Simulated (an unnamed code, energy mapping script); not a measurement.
# CrSe2 monolayer: exchange couplings from total energies, part 2 of 2

Aim: the exchange couplings of CrSe2 monolayer from the energies of a few collinear orders, and the ordering temperature that they give.

PBE with U = 4.2 eV on Cr d, ortho-atomic projectors, standard search for lower states; plane waves, U on orthogonalised atomic orbitals unless named otherwise, collinear spin, no spin–orbit coupling.

So far. Step 6 (Order 5: parallel, cell C of 9 atoms): The run ends ferromagnetic. For each magnetic atom its energy differs from the parallel run of the first cell by 0.00 meV, an error that one common reference would have brought in. Step 7 (Order 6: uncompensated ++−, cell C of 9 atoms): The run ends ferromagnetic, not as typed: a moment turned or collapsed in the SCF or in the program's search for a lower state.

In doubt: warnings of the run leave room for a lower electronic state (steps 9, 10), so energies may not be the lowest and differences between runs may mislead.

## Step 8: Run 7 (parallel; cell D, 12 atoms)

The parallel order again, as the reference for this cell.

File input.yaml:

```yaml
crystal:
  lattice:
    - [0.0, 6.110789782, 0.0]
    - [-7.056132252, 12.221579564, 0.0]
    - [0.0, 0.0, 17.853596]
  atoms:
    - { symbol: Cr, position: [0.0, 0.0, 0.5], spin: 3.0 }
    - { symbol: Cr, position: [0.0, 0.25, 0.5], spin: 3.0 }
    - { symbol: Cr, position: [0.0, 0.5, 0.5], spin: 3.0 }
    - { symbol: Cr, position: [0.0, 0.75, 0.5], spin: 3.0 }
    - { symbol: Se, position: [0.333333333, 0.0, 0.420083] }
    - { symbol: Se, position: [0.333333333, 0.25, 0.420083] }
    - { symbol: Se, position: [0.333333333, 0.5, 0.420083] }
    - { symbol: Se, position: [0.333333333, 0.75, 0.420083] }
    - { symbol: Se, position: [0.666666667, 0.75, 0.579917] }
    - { symbol: Se, position: [0.666666667, 0.0, 0.579917] }
    - { symbol: Se, position: [0.666666667, 0.25, 0.579917] }
    - { symbol: Se, position: [0.666666667, 0.5, 0.579917] }
magnetization:
  spin_polarized: true
kpoints:
  mp_grid: { grid: [12, 6, 1] }
hamiltonian:
  xc: pbe
  hubbard:
    sites: [{ species: Cr, l: d, u_eff: 4.2 }]
    projectors: ortho-atomic
scf:
  occupations: { method: fermi_dirac, width: 0.05 }
  lower_state_search: standard
output:
  eigenvalues: true
```

Command:

```bash
> dft run input.yaml --threads 4 --pin off --max-ram 8192MiB --backend cpu --events-out ev --progress --plain --runs-dir out
```

Numbers of over 12 decimals in the logs are rounded to 6 here.

Log:

```text
[...]
Crystal: 12 atoms, lattice volume = 769.821 Å³
Basis set: ecut = 420 eV, 15089 PW (Γ)
Bands: 118, of which v1, the nominal top of the filled ones, is band 92 counted from 1 (91 counted from 0)
Symmetry: 16 space group operations
[...]
k-points: 28 of 72
[...]
Starting moments: Σ|m| = 12 μB on 4 of 12 sites
[...]
k-point 1 ↑: bands = [... 88 lower, -2.6384, -2.3476, -2.0994, -2.0889, -2.0811, -1.8669, -1.7374, -1.6405, ... 22 higher]
  k-point 2 ↑: bands = [... 88 lower, -2.7791, -2.5165, -1.9704, -1.8921, -1.8909, -1.7322, -1.5028, -1.4826, ... 22 higher]
  k-point 27 ↓: bands = [... 88 lower, 2.8663, 2.8663, 2.8663, 2.8663, 3.1345, 3.1345, 3.1345, 3.1345, ... 22 higher]
Occupation matrices written to <dir>
[key lines of the parts left out:]
SCF converged after 15 iterations
Magnetization: 9.5793 μB (96.7897 up, 87.2103 down)
Free energy (F): -57257.548486 eV
Fermi energy:    -1.098802 eV
```

The job ended after 2.1 min (4 threads of Arm Neoverse V1, shared host; peak memory 5.3 GiB).

The run ends ferromagnetic. For each magnetic atom its energy differs from the parallel run of the first cell by 2.21 meV, an error that one common reference would have brought in.

## Step 9: Order 8: compensated ++−−, cell D of 12 atoms

Reversing part of the moments probes the couplings between the two sets.

Edit input.yaml of step 8 so:

```diff
@@ -8,4 +8,4 @@
     - { symbol: Cr, position: [0.0, 0.25, 0.5], spin: 3.0 }
-    - { symbol: Cr, position: [0.0, 0.5, 0.5], spin: 3.0 }
-    - { symbol: Cr, position: [0.0, 0.75, 0.5], spin: 3.0 }
+    - { symbol: Cr, position: [0.0, 0.5, 0.5], spin: -3.0 }
+    - { symbol: Cr, position: [0.0, 0.75, 0.5], spin: -3.0 }
     - { symbol: Se, position: [0.333333333, 0.0, 0.420083] }
```

Log:

```text
[...]
Crystal: 12 atoms, lattice volume = 769.821 Å³
Basis set: ecut = 420 eV, 15089 PW (Γ)
Bands: 118, of which v1, the nominal top of the filled ones, is band 92 counted from 1 (91 counted from 0)
Symmetry: 4 space group operations
[...]
k-points: 28 of 72
[...]
Starting moments: Σ|m| = 12 μB on 4 of 12 sites
[...]
k-point 0 ↑: bands = [... 88 lower, 2.2663, 2.8223, 2.8236, 3.0119, 3.0119, 3.1009, 3.3252, 3.3252, ... 23 higher]
  k-point 1 ↑: bands = [... 88 lower, 2.4736, 2.8494, 2.9214, 2.9859, 3.1636, 3.1715, 3.2630, 3.2994, ... 23 higher]
  k-point 2 ↑: bands = [... 88 lower, 2.8797, 2.9796, 3.0280, 3.0839, 3.1898, 3.2011, 3.2288, 3.3405, ... 23 higher]
  k-point 27 ↓: bands = [... 88 lower, -1.9158, -1.9158, -1.9158, -1.9158, -1.6085, -1.6085, -1.6085, -1.6085, ... 23 higher]
Occupation matrices written to <dir>
[key lines of the parts left out:]
SCF converged after 20 iterations
Magnetization: -9.5793 μB (87.2103 up, 96.7897 down)
Free energy (F): -57257.548486 eV
Fermi energy:    -1.098884 eV
```

The job ended after 3.9 min (4 threads; peak memory 5.4 GiB; 15 min of CPU time).

The run ends ferromagnetic, not as typed: a moment turned or collapsed in the SCF or in the program's search for a lower state.

## Step 10: Order 9: uncompensated +++−, cell D of 12 atoms

Reversing part of the moments probes the couplings between the two sets.

Edit input.yaml of step 9 so:

```diff
@@ -8,3 +8,3 @@
     - { symbol: Cr, position: [0.0, 0.25, 0.5], spin: 3.0 }
-    - { symbol: Cr, position: [0.0, 0.5, 0.5], spin: -3.0 }
+    - { symbol: Cr, position: [0.0, 0.5, 0.5], spin: 3.0 }
     - { symbol: Cr, position: [0.0, 0.75, 0.5], spin: -3.0 }
```

Log:

```text
[...]
Crystal: 12 atoms, lattice volume = 769.821 Å³
Basis set: ecut = 420 eV, 15089 PW (Γ)
Bands: 118, of which v1, the nominal top of the filled ones, is band 92 counted from 1 (91 counted from 0)
Symmetry: 4 space group operations
[...]
k-points: 28 of 72
[...]
Starting moments: Σ|m| = 12 μB on 4 of 12 sites
[...]
k-point 1 ↑: bands = [... 88 lower, -2.6385, -2.3476, -2.0995, -2.0890, -2.0811, -1.8670, -1.7375, -1.6406, ... 23 higher]
  k-point 2 ↑: bands = [... 88 lower, -2.7792, -2.5166, -1.9704, -1.8921, -1.8909, -1.7322, -1.5028, -1.4826, ... 23 higher]
  k-point 27 ↓: bands = [... 88 lower, 2.8662, 2.8662, 2.8662, 2.8662, 3.1345, 3.1345, 3.1345, 3.1345, ... 23 higher]
Occupation matrices written to <dir>
[key lines of the parts left out:]
SCF converged after 22 iterations
Magnetization: 9.5792 μB (96.7896 up, 87.2104 down)
Free energy (F): -57257.548486 eV
Fermi energy:    -1.098851 eV
```

It took 5.5 min on 4 threads; peak memory 5.4 GiB; 21 min of CPU time.

The run ends ferromagnetic, not as typed: a moment turned or collapsed in the SCF or in the program's search for a lower state.

## Step 11: From energies to couplings

Each energy difference is a sum of couplings weighted by the pairs that the order reverses. A few near shells are fitted to the differences by least squares. Energies are those extrapolated to zero occupation width, not the free energies F.

Energies from the parallel order of the same cell:

```tsv
order	atoms	energy (meV a magnetic atom)	moments (μB)	moments kept as typed
parallel in cell A	6	0.00	3.07	yes
compensated +− in cell A (typed; ended ferromagnetic)	6	0.00	3.07	no
parallel in cell B	9	0.00	3.07	yes
uncompensated ++− in cell B (typed; ended ferromagnetic)	9	0.00	3.07	no
parallel in cell C	9	0.00	3.07	yes
uncompensated ++− in cell C (typed; ended ferromagnetic)	9	0.00	3.07	no
parallel in cell D	12	0.00	3.07	yes
compensated ++−− in cell D (typed; ended ferromagnetic)	12	0.00	3.07	no
uncompensated +++− in cell D (typed; ended ferromagnetic)	12	0.00	3.07	no
```

No pair of orders in one cell converged with its signs kept, so no coupling can be fitted.

## Step 12: Summary of results

```
couplings : not obtained
```

**Reading.** No pair of a parallel and an opposed order came out as typed: 0 of 9 runs did not finish, and those that did end ferromagnetic. That shows what these starts end on, not which order is the ground state.

[Logs and program files are shortened in this print: banners, set-up blocks, solver, clock and traceback lines can be left out without a mark of their own.]

[Logs are printed without paths, hosts, clocks, repeated set-up lines and the standing remarks that a program may print on its own settings, such as how far it seeks lower states.]

[Hosts, paths, dates, database ids (printed as entryN), source tags and the programs' standing remarks are cut or masked in the printed files.]

[Where a cell is said to come from a database of computed structures, the database is the Materials Project.]
